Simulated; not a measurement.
# CoSi2: convergence and level of theory in optics, part 2 of 2

Aim: to see which settings the spectrum of CoSi2 depends on, and what each costs. The cell comes from an older database entry, whose edges can differ from later determinations, mostly by under a per cent.

DFT, PBE, plane-wave PAW, default files, scalar-relativistic, independent-particle optical response without local fields.

So far. Step 4 (Electronic temperature): The conductivity's main peak above 1 eV stays at 5.39 eV, the Drude plasma energy along the first axis goes from 6.31 to 6.19 eV and the centre of weight of the strongest loss peak stays at 20.7 eV, at about the same cost.

The database entry behind the starting cell differs from later determinations by our own check (0.1 to 0.3 % short, probably kX units), so it need not match the best structure at ambient conditions.

### 6. Another setting tried

In this try the input is made faulty on purpose, to show what that does.

File input.yaml:

```yaml
crystal:
  lattice:
    - [0.0, 2.678, 2.678]
    - [2.678, 0.0, 2.678]
    - [2.678, 2.678, 0.0]
  atoms:
    - { symbol: Co, position: [0.0, 0.0, 0.0] }
    - { symbol: Si, position: [0.75, 0.75, 0.75] }
    - { symbol: Si, position: [0.25, 0.25, 0.25] }
kpoints:
  mp_grid: { grid: [10, 10, 10] }
scf:
  occupations: { method: fermi_dirac, width: 0.1 }
  max_iter: 2
  convergence: { accept_max_iter: true }
hamiltonian:
  xc: pbe
  pseudopotentials: { kind: paw }
output:
  optics:
    e_range: [0, 40]
    de: 0.05
    sigma: 0.1
    drude_damping: 0.2
    nscf_kmesh: { grid: [13, 13, 13] }
    bands: auto
```

On the command line:

```console
$ dft run input.yaml --threads 2 --pin off --max-ram 5120MiB --backend cpu --events-out ev --progress --plain --runs-dir out
```

Numbers of over 12 decimals in the logs are rounded to 6 here.

What it wrote:

```text
Warning: scf.convergence.dr2_threshold = 1e-7 eV is looser than 1e-11 eV, the default for `output.optics` on PAW and all-electron files, and scf.convergence.accept_max_iter lets an SCF close with it unmet: empty levels that such a close leaves unsettled move lines of the spectra; remove scf.convergence.accept_max_iter, and set scf.convergence.dr2_threshold to the tightest value that every SCF of the run reaches
settings of this run that can trade accuracy for cost: scf.convergence.accept_max_iter: true. Do not mix this run's numbers with those of runs without the same settings; the input reference describes each key
Engine: dft, aarch64-unknown-linux-gnu
Pseudopotentials: kind: paw
Pseudopotential: Co, paw, valence charge 17, recommended cutoff 420 eV (normal), Co.paw
Pseudopotential: Si, paw, valence charge 4, recommended cutoff 420 eV (normal), Si.paw
Functional definition: PBE
  parameter kappa = 0.804
  parameter beta = 0.066725
  exchange = pbe_x(kappa = kappa, mu = beta*pi^2/3)
  correlation = pbe_c(beta = beta)
Crystal: 3 atoms, lattice volume = 38.412 Å³
Basis set: ecut = 420 eV, 749 PW (Γ)
Bands: 17, of which v1, the nominal top of the filled ones, is band 13 counted from 1 (12 counted from 0)
Symmetry: 48 space group operations
Space group: Fm-3m (ITA 225), of the structure as read, at distance tolerance 3.4e-5 Å
k-points: 47 of 1000
Non-local potential: Co, projectors of the file, l = 0: 3, l = 1: 2, l = 2: 3, l = 3: 1
Non-local potential: Si, projectors of the file, l = 0: 2, l = 1: 2, l = 2: 2
PAW form: soft (Blöchl's): semilocal exchange-correlation on the pseudo side does not see the compensation charge
PAW one-centre angular grid: Co, 590 points (default); XC on 64 Gauss nodes
PAW one-centre angular grid: Si, 110 points (default); XC on 64 Gauss nodes
Initial density: superposition of atomic densities (neutral atoms: chi_scale 0, normalization atom), corrected by the library's trained network
Initial wavefunctions: pseudopotential atomic-orbital guess
Functional: x = pbe(κ = 0.804, μ = 0.219515), c = pbe(β = 0.066725)
SCF iter   1: F=—  HF=-6399.194072 eV  |F-HF|=—  |Δ(HF+E_count)|=         —  Δρ=7.71e-3  dr2=2.16e-2  ethr=1.77e-3  ⟨swp⟩=4.1  Hψ=8658  notcnv=0
preconditioner: auto → Kerker (q_TF=auto, 2.540 Å⁻¹)  [metal: Δε(μ)=0.099 eV  Ē_g=8.167 eV  σ=0.100 eV  W_gap=0.24  n_scr=14 (ndim 8)  ℏωp=24.7 eV  f_vac=0.002  D(μ)=1.04/eV (n_scr^D=8)]
SCF iter   2: F=-6399.189567 eV  HF=-6399.192643 eV  |F-HF|=3.08e-3  |Δ(HF+E_count)|=   1.43e-3  Δρ=2.97e-3  dr2=4.57e-3  ethr=8.65e-5  ⟨swp⟩=3.0  Hψ=4401  notcnv=0
stopped at the declared iteration budget: scf.max_iter = 2 spent with dr2 = 4.6e-3 eV against the standard gate 1.0e-7 eV (scf.convergence.accept_max_iter; the run is reported unconverged — every observable carries the unconverged density's error)
SCF 1 stopped at its iteration budget after 2 iterations (unconverged): F = -6399.189567 eV  dr2 = 4.57e-3
  greatest PAW one-centre occupation: 1.000 electrons in one spin orbital (limit 2), on the Co atom at site 0 (counted from 0), in its partial waves of l = 0
NSCF: frozen V_eff on 84 k-points
output.optics: what the bands over the 60 summed would add to eps1, eps2 and the energy-loss function is held between a lower and an upper bound (5 Lanczos steps). eps1, eps2 and their loss function (loss_summed_bands) are given on every row as the summed bands alone make them. Along an axis, on a row where the two bounds hold the loss function to about 1 % of the greater of itself and 0.5 % of |1/eps|, its cell (loss_completed) is given, with the completed eps1 and eps2 that it is formed of (a cell that is left empty reads nan in the table and null in the record). The two bounds hold it so along every axis on all 800 rows up to 40.000 eV. [rest of the remark cut]
SCF stopped at the declared iteration budget after 2 iterations (unconverged)
Free energy (F): -6399.189567 eV
Harris-Foulkes:  -6399.192643 eV  (|F-HF|=3.08e-3)
Internal energy: -6399.154332 eV  (E = F + TS)
E sigma→0 (E₀):  -6399.171950 eV
Entropy (-TS):   -0.035235 eV (-11.745 meV/atom)
Fermi energy:    12.917374 eV
--- Per-component energies (eV) ---
  E_band       = -283.538663
  E_kinetic    = 547.387672
  E_local      = -4090.746637  (includes V_loc(G=0)·N_el)
  E_nonlocal   = 499.850354
  E_hartree    = 1777.564699
  E_xc         = -274.209979
  E_vxc        = -305.394186  (∫ρ·V_xc dr)
  E_paw        = -2540.514157  (= ΣΔE_a)
  E_vpaw       = -494.877894  (= ΣTr[D̂ρ^β])
  E_aug_tail   = 0.000153  (compensation charges beyond the density's cutoff)
  E_ewald      = -2318.486437
  E_smearing   = -0.035235  (= −TS)
  E_closure    = 0.000000  (closes the sum)
  Σ components = -6399.189567   (vs F -6399.189567, Δ=0.00e0)
--- Band table (eV; the first three rows and the last of 47) ---
  k-point 0: bands = [... 9 lower, 11.0114, 13.6440, 16.3184, 16.3184, 16.3184, 16.3382, 16.3382, 16.3382]
  k-point 1: bands = [... 9 lower, 10.9660, 13.7173, 14.7144, 15.4329, 15.4329, 17.2262, 17.2262, 18.1321]
  k-point 2: bands = [... 9 lower, 10.8823, 12.6483, 14.5464, 14.5464, 14.8626, 17.0621, 17.0622, 17.7361]
  k-point 46: bands = [... 9 lower, 10.7769, 10.9724, 11.4644, 12.1848, 15.7693, 17.4608, 17.9290, 20.4620]
settings of this run that can trade accuracy for cost: scf.convergence.accept_max_iter: true. Do not mix this run's numbers with those of runs without the same settings; the input reference describes each key
```

Wall time 35 s (2 threads of Arm Neoverse V2, shared host); peak memory 1.1 GiB.

The run stopped without converging, so none of its numbers is a property of the system.

The fault put into the input: a ground state stopped after two or three iterations (scf.convergence = {"accept_max_iter": true}).

The cure is to go back to the base run's input.

### 7. Sum at the mesh points, shifted, 13×13×13

Without k·p interpolation the sum runs over the mesh points alone, as most programs do it; it is cheaper and noisier.

input.yaml, the sections that differ from step 6:

```yaml
scf:
  occupations: { method: fermi_dirac, width: 0.1 }
output:
  optics:
    e_range: [0, 40]
    de: 0.05
    sigma: 0.1
    drude_damping: 0.2
    nscf_kmesh: { grid: [13, 13, 13], shift: [0.5, 0.5, 0.5] }
    kdotp_interpolation: "off"
    bands: auto
# crystal, kpoints, hamiltonian: as in step 6
```

What it wrote:

```text
[...]
Crystal: 3 atoms, lattice volume = 38.412 Å³
Basis set: ecut = 420 eV, 749 PW (Γ)
Bands: 17, of which v1, the nominal top of the filled ones, is band 13 counted from 1 (12 counted from 0)
[...]
k-points: 47 of 1000
[...]
SCF 1 converged in 11 iterations: F = -6399.192525 eV  dr2 = 1.05e-13
[...]
SCF converged after 11 iterations
Free energy (F): -6399.192525 eV
[...]
Fermi energy:    12.893856 eV
[...]
(head of the table of spectra)
# intraband_term = drude
# n_periodic_directions = 3
[...]
# eps1_interband_at_0_completed(xx yy zz) = 47.682022 47.682022 47.682022
# k_sum = mesh_points (output.optics.kdotp_interpolation: off)
# f_sum_interband_n_eff(xx yy zz) = 14.231682 14.231682 14.231682
# f_sum_interband_n_eff_momentum_only(xx yy zz) = 12.437450 12.437450 12.437450
# fermi_ev = 12.886582
# fermi_mp_grid = 13 13 13
# fermi_mp_shift = 1 1 1
# occupation_method = fermi_dirac
# smearing_width_ev = 1e-1
# intraband_participation_number = 497.808443 of 2197 mesh points
# intraband_mesh_spread = 0.672478
# drude_damping_ev = 2e-1
[...]
# drude_plasma_energy_ev(xx yy zz) = 6.348355 6.348355 6.348355
# intraband_mesh_error_estimate(xx yy zz lowest highest) = +0.036822 +0.036822 +0.036822 +0.036822 +0.036822
# f_sum_intraband_n_eff(xx yy zz) = 1.122715 1.122715 1.122715
# f_sum_n_eff(xx yy zz) = 15.355046 15.355046 15.355046 of n_electrons = 25.000000
```

The job ended after 33 s (2 threads; peak memory 0.7 GiB).

This step gave:

```
centre of weight of the strongest loss peak in the window : 20.73 eV
Drude plasma energy, first axis                           : 6.348 eV
spectra valid up to                                       : 48.83 eV
electrons in the f-sum                                    : 15.36
```

The sum runs over mesh points 0.16 Å⁻¹ apart with no interpolation, so peaks are partly noise of the mesh, and the Drude plasma energy, a sum over the Fermi surface, isn't converged.

The Im ε has structure finer than the step of the table below, so its rows give means over 1 eV, whole bins alone (the curve runs from 0.3 to 40 eV). Peaks (eV: height): base run 3.0: 17.6, 5.4: 25.6, 6.0: 20.6; sum at the mesh points, shifted, 13×13×13 3.0: 17.6, 4.1: 14.0, 5.4: 25.7, 6.0: 21.1.

The runs together. Im ε against photon energy; means over each step:

| photon energy (eV) | base run | sum at the mesh points, shifted, 13×13×13 |
| --- | --- | --- |
| 1 | 26.1 | 26.5 |
| 2 | 7.43 | 7.43 |
| 3 | 13.1 | 13.0 |
| 4 | 11.2 | 11.1 |
| 5 | 14.9 | 15.0 |
| 6 | 17.3 | 17.3 |
| 7 | 8.69 | 8.66 |
| 8 | 5.80 | 5.70 |
| 9 | 3.54 | 3.57 |
| 10 | 2.43 | 2.44 |
| 11 | 1.92 | 1.94 |
| 12 | 1.39 | 1.39 |
| 13 | 0.942 | 0.918 |
| 14 | 0.755 | 0.771 |
| 15 | 0.616 | 0.624 |
| 16 | 0.560 | 0.569 |
| 17 | 0.449 | 0.440 |
| 18 | 0.361 | 0.355 |
| 19 | 0.353 | 0.354 |
| 20 | 0.299 | 0.301 |
| 21 | 0.311 | 0.312 |
| 22 | 0.299 | 0.299 |
| 23 | 0.252 | 0.249 |
| 24 | 0.219 | 0.221 |
| 25 | 0.189 | 0.188 |
| 26 | 0.159 | 0.161 |
| 27 | 0.135 | 0.135 |
| 28 | 0.130 | 0.128 |
| 29 | 0.116 | 0.116 |
| 30 | 0.118 | 0.117 |
| 31 | 0.109 | 0.111 |
| 32 | 0.127 | 0.125 |
| 33 | 0.120 | 0.119 |
| 34 | 0.125 | 0.130 |
| 35 | 0.133 | 0.131 |
| 36 | 0.132 | 0.132 |
| 37 | 0.130 | 0.131 |
| 38 | 0.116 | 0.116 |
| 39 | 0.0983 | 0.0974 |

The Drude plasma energy along the first axis goes from 6.31 to 6.35 eV and the centre of weight of the strongest loss peak stays at 20.7 eV, at about the same cost.

### 8. Cost and result

Missteps, static runs and runs along another axis are left out of this table.

Times are for 2 threads of Arm Neoverse V2, shared host. The runs compared:

| no. | run | Drude plasma energy, first axis (eV) | centre of weight of the strongest loss peak in the window (eV) | time | memory (GiB) |
| --- | --- | --- | --- | --- | --- |
| 1 | spectrum | 6.310 | 20.72 | 35 s | 1.1 |
| 2 | norm-conserving files | 6.309 | 20.68 | 84 s | 1.3 |
| 3 | electronic temperature | 6.194 | 20.71 | 39 s | 1.1 |
| 4 | strain, x -1.0 % | 6.300 | 20.81 | 2 min | 1.4 |
| 5 | sum at the mesh points, shifted, 13×13×13 (k not converged) | 6.348 | 20.73 | 33 s | 0.7 |

### 9. Outcome

* main peak of the optical conductivity above 1 eV, first axis: 5.39 eV
* Drude plasma energy, first axis: 6.31 eV
* centre of weight of the strongest loss peak in the window, first axis: 20.7 eV

**Reading.** The Drude plasma energy along the first axis, missteps apart, moves most in “electronic temperature” (-2 %). It changes by under 1 % in “sum at the mesh points, shifted, 13×13×13”, “strain, x -1.0 %” and “norm-conserving files”. Along x the bare Drude plasma energy is 6.3 eV; Re ε first rises through zero at 1.72 eV, far lower, because interband transitions screen the carriers. Im ε is 6.5 there, so the loss peak at that energy is weak. Across the runs of step 8 the Drude plasma energy, first axis runs from 6.19 eV (electronic temperature) to 6.35 eV (sum at the mesh points, shifted, 13×13×13 (k not converged)), while the wall time spans a factor of 3.6. In the base run ε includes the program's bounded estimate of what the bands above those summed add. The carriers' damping of 0.2 eV is typed, not computed; at 0.8 eV the carriers give 52 % of Im ε along the first axis; the rest comes from the sum over bands, which at low energy also holds close bands and the noise of the mesh. The run has no spin polarisation. A start with parallel moments lost them; other magnetic orders weren't tried. The Fermi-Dirac width of 0.1 eV acts as an electron temperature of 1200 K in the carriers' term.

[Logs are printed without paths, hosts, clocks, repeated set-up lines and the standing remarks that a program may print on its own settings, such as how far it seeks lower states.]

[Hosts, paths, dates, database ids (printed as entryN), source tags and the programs' standing remarks are cut or masked in the printed files.]
